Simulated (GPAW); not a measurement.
An input for GPAW 26.7.0 (Ga2S3 (Cc)):

```python
import json
import numpy as np
from gpaw.mpi import world
from gpaw import GPAW

calc = GPAW('gs.gpw').fixed_density(kpts={'size': (4, 4, 4), 'gamma': True},
    nbands=330,
    convergence={'bands': 283},
    txt='nscf.txt')
calc.write('full.gpw', mode='all')
res = {}
kpts = calc.get_ibz_k_points()
res['kpts'] = kpts
res['eigenvalues'] = [calc.get_eigenvalues(kpt=k) for k in range(len(kpts))]
res['n_electrons'] = calc.get_number_of_electrons()

if world.rank == 0:
    with open('result.json', 'w') as f:
        json.dump(res, f, default=lambda x: x.tolist())
```

```sh
mpirun -n 8 gpaw python run.py
```

The stored states that it reads are on a 4×4×4 mesh. Symmetry: Cc, No. 9, monoclinic system. The conventional cell has a = 11.107 Å, b = 6.395 Å, c = 7.021 Å, α = 90.00°, β = 121.17°, γ = 90.00°. Ga has 4 S at 2.19 to 2.33 Å nearest. Nearest to Ga lie 4 S at 2.20 to 2.32 Å. S has 2 Ga at 2.19 to 2.20 Å nearest. Nearest to S lie 3 Ga at 2.31 to 2.32 Å. S has 3 Ga at 2.31 to 2.33 Å nearest. Farther neighbours and most contacts between anions are not listed.

Q: How long will it take on 8 MPI ranks of Arm Neoverse V1, shared host, and how much memory?

It took 5.6 min; on shared hardware allow 2.8 min to 11 min. Peak host memory was 2.7 GiB.

[Paths, hosts, dates, memory and timing lines, banners, echoed tables and standing remarks are left out of the program output.]

[Logs are printed without paths, hosts, clocks, repeated set-up lines and the standing remarks that a program may print on its own settings, such as how far it seeks lower states.]

[Runs of the session that timed out or met a known fault of the program may be left out.]

[Hosts, paths, dates, database ids (printed as entryN), source tags and the programs' standing remarks are cut or masked in the printed files.]
